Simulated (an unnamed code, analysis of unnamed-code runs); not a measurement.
# F_O under the (001) surface of Sr2SnO4: energy against depth

How does the energy of F_O change with depth under the (001) face of Sr2SnO4? Model: a cell of 56 host atoms with 1 O taken out and 1 F put in, a symmetric slab with vacuum.

Method: plane-wave PAW DFT, PBE; a slab with vacuum, neutral defects, in the unnamed code.

### 1. Set-up

The cell holds 56 atoms: 16 Sr, 8 Sn, 31 O and 1 F. Its edges and angles: a = 8.128 Å, b = 8.128 Å, c = 23.000 Å, α = 90.0°, β = 90.0°, γ = 90.0°. It derives from Sr2SnO4 (space group I4/mmm), repeated 2×2×1. Vacuum lies along c. Nearest the centre at fractional (0.522, 0.469, 0.730): F8 at 0.00 Å, Sn5 at 2.08 Å, Sr29 at 2.50 Å, Sr1 at 2.56 Å, O10 at 2.92 Å, O9 at 2.93 Å, O23 at 2.97 Å, O38 at 2.98 Å.

As a file:

```xyz
56
Lattice="8.1284 0.0000 0.0000 0.0000 8.1284 0.0000 0.0000 0.0000 23.0000" Properties=species:S:1:pos:R:3
Sr    2.3069    2.1512   16.6406
Sr    3.7939    3.9339    6.3494
Sr    4.1656    4.0834   10.2094
Sr    1.9357    2.0015   12.7805
Sn    4.1173    4.1167   14.7381
Sn    1.9837    1.9683    8.2517
O     1.8561    2.2690    6.1998
F     4.2449    3.8161   16.7901
O     3.7104    2.0786   14.4978
O     2.0839    4.5331   14.9673
O     3.9707    4.3438   12.6514
O     2.1306    1.7410   10.3385
O     2.3903    4.0065    8.4924
O     4.0172    1.5519    8.0228
Sr    2.1589    6.3636   16.6406
Sr    3.9420    7.8501    6.3494
Sr    4.0914    8.2217   10.2094
Sr    2.0095    5.9915   12.7805
Sn    4.1245    8.1737   14.7382
Sn    1.9764    6.0397    8.2516
O     2.2776    5.9120    6.1998
O     3.8233    8.3016   16.7901
O     4.5410    6.1403   14.9674
O     2.0863    7.7667   14.4974
O     4.3517    8.0272   12.6515
O     1.7496    6.1865   10.3385
O     1.5600    8.0730    8.0225
O     4.0147    6.4465    8.4923
Sr    6.2226    2.2990   16.6407
Sr    8.0068    3.7854    6.3488
Sr    8.1553    4.1577   10.2094
Sr    6.0741    1.9277   12.7804
Sn    8.1887    4.1091   14.7382
Sn    6.0408    1.9757    8.2518
O     6.3417    1.8480    6.1998
O     7.8879    4.2364   16.7902
O     8.6052    2.0757   14.9671
O     6.1505    3.7025   14.4979
O     8.4156    3.9623   12.6514
O     5.8139    2.1224   10.3385
O     5.6243    4.0091    8.0229
O     8.0790    2.3824    8.4923
Sr    6.3713    6.2145   16.6406
Sr    7.8583    7.9984    6.3491
Sr    8.2297    8.1473   10.2095
Sr    5.9998    6.0663   12.7805
Sn    8.1815    8.1806   14.7382
Sn    6.0480    6.0327    8.2514
O     5.9201    6.3337    6.1995
O     8.3090    7.8795   16.7901
O     7.7746    6.1424   14.4978
O     6.1481    8.5974   14.9671
O     8.0346    8.4076   12.6514
O     6.1946    5.8063   10.3384
O     6.4548    8.0708    8.4919
O     8.0813    5.6161    8.0222
```

The cell's shortest repeat is 8.1 Å.

### 2. The clean slab

The slab is cut stoichiometric, symmetric and without a dipole, at the in-plane lattice of the database's bulk structure, and all its atoms relax. Miller indices refer to pymatgen's conventional standard cell, whose axes can be ordered otherwise than in the space-group symbol.

slab/input.yaml

```yaml
crystal:
  lattice:
    - [4.064182, 0.0, 0.0]
    - [0.0, 4.064182, 0.0]
    - [0.0, 0.0, 23.0]
  atoms:
    - { symbol: Sr, position: [0.5, 0.5, 0.717678] }
    - { symbol: Sr, position: [1.0, 1.0, 0.282322] }
    - { symbol: Sr, position: [1.0, 1.0, 0.4429595] }
    - { symbol: Sr, position: [0.5, 0.5, 0.5570405] }
    - { symbol: Sn, position: [1.0, 1.0, 0.6373593] }
    - { symbol: Sn, position: [0.5, 0.5, 0.3626407] }
    - { symbol: O, position: [0.5, 0.5, 0.2728862] }
    - { symbol: O, position: [1.0, 1.0, 0.7271138] }
    - { symbol: O, position: [1.0, 0.5, 0.6373593] }
    - { symbol: O, position: [0.5, 1.0, 0.6373593] }
    - { symbol: O, position: [1.0, 1.0, 0.5476048] }
    - { symbol: O, position: [0.5, 0.5, 0.4523952] }
    - { symbol: O, position: [0.5, 1.0, 0.3626407] }
    - { symbol: O, position: [1.0, 0.5, 0.3626407] }
basis:
  ecutwfc: 420
  xc_grid: 2
hamiltonian:
  xc: pbe
kpoints:
  mp_grid: { grid: [4, 4, 1] }
scf:
  occupations: { method: fermi_dirac, width: 0.01 }
  max_iter: 80
relax:
  f_tol: 0.01
  max_steps: 100
  random_displacement: { amplitude: 0.03, seed: 3505 }
output:
  forces: true
  eigenvalues: true
```

The run is started by

```bash
dft run input.yaml --threads 4 --pin off --max-ram 15073MiB --backend cpu --events-out ev --progress --plain --runs-dir out
```

Numbers of over 12 decimals in the logs are rounded to 6 here.

Log:

```text
[... repeated set-up lines and file paths are left out, and long positions are rounded to six places ...]
The last accepted step is kept in <dir> (removed where the run ends without a failure and the disk answers)
Engine: dft, aarch64-unknown-linux-gnu
Pseudopotentials: kind: paw
Pseudopotential: Sr, paw, valence charge 10, recommended cutoff 420 eV (normal), Sr.paw
Pseudopotential: Sn, paw, valence charge 14, recommended cutoff 420 eV (normal), Sn.paw
Pseudopotential: O, paw, valence charge 6, recommended cutoff 420 eV (normal), O.paw
Functional definition: PBE
  parameter kappa = 0.804
  parameter beta = 0.066725
  exchange = pbe_x(kappa = kappa, mu = beta*pi^2/3)
  correlation = pbe_c(beta = beta)
Crystal: 14 atoms, lattice volume = 379.904 Å³
Basis set: ecut = 420 eV, 7477 PW (Γ), exchange–correlation on 60×60×320 points (8 copies of the dense FFT grid, shifted against one another)
Bands: 72, of which v1, the nominal top of the filled ones, is band 58 counted from 1 (57 counted from 0)
Symmetry: 1 space group operations
k-points: 10 of 16 (time reversal used)
Non-local potential: Sr, projectors of the file, l = 0: 3, l = 1: 2, l = 2: 2
Non-local potential: Sn, projectors of the file, l = 0: 2, l = 1: 2, l = 2: 2, l = 3: 2
Non-local potential: O, projectors of the file, l = 0: 2, l = 1: 2, l = 2: 1
PAW form: soft (Blöchl's): semilocal exchange-correlation on the pseudo side does not see the compensation charge
PAW one-centre angular grid: Sr, 110 points (default); XC on 64 Gauss nodes
PAW one-centre angular grid: Sn, 590 points (default); XC on 64 Gauss nodes
PAW one-centre angular grid: O, 110 points (default); XC on 64 Gauss nodes
Initial density: superposition of atomic densities (neutral atoms: chi_scale 0, normalization atom), corrected by the library's trained network
Initial wavefunctions: pseudopotential atomic-orbital guess
Functional: x = pbe(κ = 0.804, μ = 0.219515), c = pbe(β = 0.066725)
SCF iter   1: F=—  HF=-30776.350383 eV  |F-HF|=—  |Δ(HF+E_count)|=         —  Δρ=1.31e-3  dr2=1.17e-2  ethr=1.77e-3  ⟨swp⟩=9.6  Hψ=3919  notcnv=0  defer=12
preconditioner: auto → Resta (q_TF=auto, 2.239 Å⁻¹)  ε∞=2.5  [insulator: Δε(μ)=2.528 eV  Ē_g=16.007 eV  σ=0.010 eV  W_gap=1.00  n_scr=72 (ndim 8)  ℏωp=19.8 eV  f_vac=0.435  D(μ)=0.00/eV (n_scr^D=0)  ε∞_Penn≈2.5  vacuum switching on, ρ_ref=1.9e-2 e/Å³]
SCF iter   2: F=—  HF=-30776.356190 eV  |F-HF|=—  |Δ(HF+E_count)|=   5.81e-3  Δρ=8.70e-4  dr2=2.52e-3  ethr=1.01e-5  ⟨swp⟩=4.2  Hψ=1749  notcnv=0  defer=96
SCF iter   3: F=—  HF=-30776.356656 eV  |F-HF|=—  |Δ(HF+E_count)|=   4.66e-4  Δρ=3.97e-4  dr2=7.20e-4  ethr=2.17e-6  ⟨swp⟩=2.9  Hψ=1144  notcnv=0  defer=96
[...]
relax step   5: F+E_penalty+E_count = -30776.43530917 eV  Δ(F+E_penalty+E_count) = -2.078e-4 eV  max|allowed force component| = 7.401e-3 eV/Å  Δτ_max = 0.0072 Å  (6 SCF iters, accepted)
SCF converged after 6 iterations
Free energy (F): -30776.435309 eV
Harris-Foulkes:  -30776.435309 eV  (|F-HF|=3.93e-9)
Internal energy: -30776.435309 eV  (E = F + TS)
E sigma→0 (E₀):  -30776.435309 eV
Fermi energy:    4.095295 eV
--- Per-component energies (eV) ---
  E_band       = -1044.803234
  E_kinetic    = 2763.475268
  E_local      = -69487.088847  (includes V_loc(G=0)·N_el)
  E_nonlocal   = 1132.667610
  E_hartree    = 33667.821129
  E_xc         = -2049.442237
  E_vxc        = -1596.553103  (∫ρ·V_xc dr)
  E_paw        = -20337.832260  (= ΣΔE_a)
  E_vpaw       = -1192.970002  (= ΣTr[D̂ρ^β])
  E_aug_tail   = 0.019476  (compensation charges beyond the density's cutoff)
  E_ewald      = 23533.944552
  E_smearing   = -0.000000  (= −TS)
  E_closure    = -0.000000  (closes the sum)
  Σ components = -30776.435309   (vs F -30776.435309, Δ=0.00e0)
--- Forces (eV/Å), atoms counted from 1 ---
  atom   1  Sr    -0.00051537    -0.00067569     0.00103991
  atom   2  Sr    -0.00031342     0.00064875    -0.00090524
  atom   3  Sr     0.00070625     0.00037930     0.00197565
  atom   4  Sr    -0.00036968    -0.00050409    -0.00225984
  atom   5  Sn     0.00080712     0.00012688    -0.00740036
  atom   6  Sn    -0.00016111    -0.00022404     0.00718622
  atom   7  O      0.00009932    -0.00070817    -0.00532475
  atom   8  O      0.00039421     0.00112912     0.00631283
  atom   9  O     -0.00029397     0.00010442    -0.00380149
  atom  10  O     -0.00016053    -0.00051247    -0.00419528
  atom  11  O      0.00014794     0.00018578     0.00183249
  atom  12  O      0.00025835     0.00036212    -0.00252547
  atom  13  O     -0.00052957     0.00025994     0.00448403
  atom  14  O     -0.00005154    -0.00059466     0.00358526
  max |Σ_I F_I| component: 2.28e-5 eV/Å
--- Band table (eV; the first three rows and the last of 10) ---
  k-point 0: bands = ["-30.6938", "-30.6935", "-29.9873", "-29.9476", [... 64 left out ...] "8.5391", "8.7389", "9.5784", "9.7694"]
  k-point 1: bands = ["-30.6882", "-30.6879", "-29.9755", "-29.9474", [... 64 left out ...] "9.0101", "9.3518", "9.8867", "9.9793"]
  [... further k-points left out ...]
--- Relaxed structure (5 steps of the walk, 4 accepted, 0 SCFs on fresh bases) ---
  F+E_penalty+E_count = -30776.43530917 eV   max|allowed force component| = 7.401e-3 eV/Å
  atoms:
    - { symbol: Sr, position: [0.502561, 0.503151, 0.718830] }
    - { symbol: Sr, position: [1.001745, 0.995002, 0.280729] }
    - { symbol: Sr, position: [1.000485, 0.998521, 0.443025] }
    - { symbol: Sr, position: [0.500577, 0.498741, 0.556537] }
    - { symbol: Sn, position: [1.000590, 0.998843, 0.639301] }
    - { symbol: Sn, position: [0.500622, 0.498384, 0.360256] }
    - { symbol: O, position: [0.499665, 0.501291, 0.270233] }
    - { symbol: O, position: [0.998891, 0.995058, 0.729322] }
    - { symbol: O, position: [1.000562, 0.498542, 0.638722] }
    - { symbol: O, position: [0.500458, 0.998754, 0.638736] }
    - { symbol: O, position: [1.000361, 0.998367, 0.547787] }
    - { symbol: O, position: [0.500496, 0.498640, 0.451775] }
    - { symbol: O, position: [0.500647, 0.998620, 0.360823] }
    - { symbol: O, position: [1.000551, 0.498589, 0.360834] }
```

The job ended after 43 s (4 threads of Arm Neoverse V1, shared host; peak memory 0.95 GiB; 2.7 min of CPU time).

The steps of the relaxation:

| step | energy less that of the first step (eV) | largest force component (eV/Å) |
| --- | --- | --- |
| 1 | 0.0000 | 0.9963 |
| 2 | 0.2554 | 1.5558 |
| 3 | -0.0755 | 0.1036 |
| 4 | -0.0777 | 0.0239 |
| 5 | -0.0780 | 0.0074 |

Relaxation step 2 was tried and not accepted.

The atoms that moved most (Å, from the sites as typed, ahead of the random displacement, the mean shift of all atoms taken out):

| atom | dx | dy | dz | length |
| --- | --- | --- | --- | --- |
| O8 | -0.007 | -0.014 | 0.056 | 0.058 |
| O7 | -0.004 | 0.011 | -0.056 | 0.057 |
| Sn6 | 0.000 | -0.001 | -0.050 | 0.050 |
| Sn5 | 0.000 | 0.001 | 0.050 | 0.050 |
| Sr1 | 0.008 | 0.018 | 0.032 | 0.037 |
| O10 | -0.001 | 0.001 | 0.037 | 0.037 |
| O13 | 0.000 | 0.000 | -0.037 | 0.037 |
| O14 | 0.000 | 0.000 | -0.036 | 0.036 |

Final coordinates:

```xyz
14
Lattice="4.0642 0.0000 0.0000 0.0000 4.0642 0.0000 0.0000 0.0000 23.0000" Properties=species:S:1:pos:R:3
Sr    2.0425    2.0449   16.5331
Sr    4.0713    4.0439    6.4568
Sr    4.0662    4.0582   10.1896
Sr    2.0344    2.0270   12.8004
Sn    4.0666    4.0595   14.7039
Sn    2.0346    2.0255    8.2859
O     2.0307    2.0373    6.2154
O     4.0597    4.0441   16.7744
O     4.0665    2.0262   14.6906
O     2.0340    4.0591   14.6909
O     4.0656    4.0575   12.5991
O     2.0341    2.0266   10.3908
O     2.0347    4.0586    8.2989
O     4.0664    2.0264    8.2992
```

With the common shift taken out, atoms move by up to 0.06 Å from the bulk-cut sites, and by up to 0.06 Å along the normal.

On a dense mesh the slab's energy differs by under 1 meV an atom, so the sampling is kept; the layers are compared at one sampling, where most of this error should cancel, which was not tested.

### 3. Does the supercell reconstruct?

The clean supercell is relaxed from displaced atoms, since a reconstruction that only the larger cell allows would otherwise be counted to the defect.

pristine.relax/input.yaml

```yaml
crystal:
  lattice:
    - [8.128364, 0.0, 0.0]
    - [0.0, 8.128364, 0.0]
    - [0.0, 0.0, 23.0]
  atoms:
    - { symbol: Sr, position: [0.25128035, 0.25157562, 0.71883018] }
    - { symbol: Sr, position: [0.50087249, 0.49750081, 0.28072928] }
    - { symbol: Sr, position: [0.50024229, 0.49926055, 0.44302493] }
    - { symbol: Sr, position: [0.25028866, 0.24937063, 0.55653739] }
[... 46 atom lines left out ...]
    - { symbol: O, position: [1.00028075, 0.74927117, 0.63872214] }
    - { symbol: O, position: [0.75022886, 0.99937705, 0.63873576] }
    - { symbol: O, position: [1.00018039, 0.99918354, 0.54778685] }
    - { symbol: O, position: [0.75024788, 0.74932015, 0.45177466] }
    - { symbol: O, position: [0.75032365, 0.99930989, 0.36082307] }
    - { symbol: O, position: [1.00027564, 0.74929464, 0.36083376] }
basis:
  ecutwfc: 420
  xc_grid: 2
hamiltonian:
  xc: pbe
kpoints:
  mp_grid: { grid: [2, 2, 1] }
scf:
  occupations: { method: fermi_dirac, width: 0.01 }
  max_iter: 100
output:
  forces: true
relax:
  f_tol: 0.015
  max_steps: 80
  random_displacement: { amplitude: 0.05, seed: 3514 }
```

Log:

```text
[...]
Crystal: 56 atoms, lattice volume = 1519.617 Å³
Basis set: ecut = 420 eV, 29653 PW (Γ), exchange–correlation on 120×120×320 points (8 copies of the dense FFT grid, shifted against one another)
Bands: 288, of which v1, the nominal top of the filled ones, is band 232 counted from 1 (231 counted from 0)
Symmetry: 1 space group operations
k-points: 4
[...]
SCF iter   1: F=—  HF=-123105.161585 eV  |F-HF|=—  |Δ(HF+E_count)|=         —  Δρ=1.49e-3  dr2=8.19e-2  ethr=1.77e-3  ⟨swp⟩=10.0  Hψ=6431  notcnv=0  defer=93
[...]
SCF iter   7: F=-123105.174329 eV  HF=-123105.174331 eV  |F-HF|=2.11e-6  |Δ(HF+E_count)|=   2.96e-6  Δρ=1.65e-5  dr2=3.59e-6  ethr=1.21e-9  ⟨swp⟩=5.0  Hψ=3990  notcnv=0
SCF 1 converged in 7 iterations: F = -123105.174329 eV  dr2 = 3.59e-6
[...]
- { symbol: Sr, position: [0.265728, 0.782577, 0.723490] }
    - { symbol: Sr, position: [0.485103, 0.965461, 0.276045] }
    - { symbol: Sr, position: [0.503479, 1.011170, 0.443875] }
    - { symbol: Sr, position: [0.247353, 0.736806, 0.555659] }
    - { symbol: Sn, position: [0.507550, 1.005272, 0.640779] }
    - { symbol: Sn, position: [0.243280, 0.742728, 0.358751] }
[...]
- { symbol: Sn, position: [1.007551, 0.505222, 0.640777] }
    - { symbol: Sn, position: [0.743312, 0.242750, 0.358758] }
[...]
- { symbol: Sr, position: [0.783968, 0.764231, 0.723491] }
    - { symbol: Sr, position: [0.966900, 0.983703, 0.276033] }
    - { symbol: Sr, position: [1.012591, 1.002016, 0.443876] }
    - { symbol: Sr, position: [0.738257, 0.745999, 0.555658] }
    - { symbol: Sn, position: [1.006662, 1.006113, 0.640777] }
    - { symbol: Sn, position: [0.744188, 0.741864, 0.358741] }
[...]
- { symbol: O, position: [0.988589, 1.034041, 0.550047] }
    - { symbol: O, position: [0.762227, 0.714021, 0.449481] }
    - { symbol: O, position: [0.794240, 0.992614, 0.369198] }
    - { symbol: O, position: [0.994336, 0.690622, 0.348779] }
[key lines of the parts left out:]
SCF converged after 3 iterations
Free energy (F): -123107.387121 eV
Fermi energy:    4.046886 eV
```

The job ended after 7.8 min (4 threads; peak memory 7 GiB).

Atoms end at most 0.55 Å from the small cell's positions: the larger cell lets the slab distort, and the defects are built on the new structure.

(Continued in part 2 of 2.)

[Logs are printed without paths, hosts, clocks, repeated set-up lines and the standing remarks that a program may print on its own settings, such as how far it seeks lower states.]

[Hosts, paths, dates, database ids (printed as entryN), source tags and the programs' standing remarks are cut or masked in the printed files.]

[Maps of the electrostatic potential energy from the unnamed code leave out the sawtooth potential of an applied field or a dipole correction, so their vacuum need not be flat.]
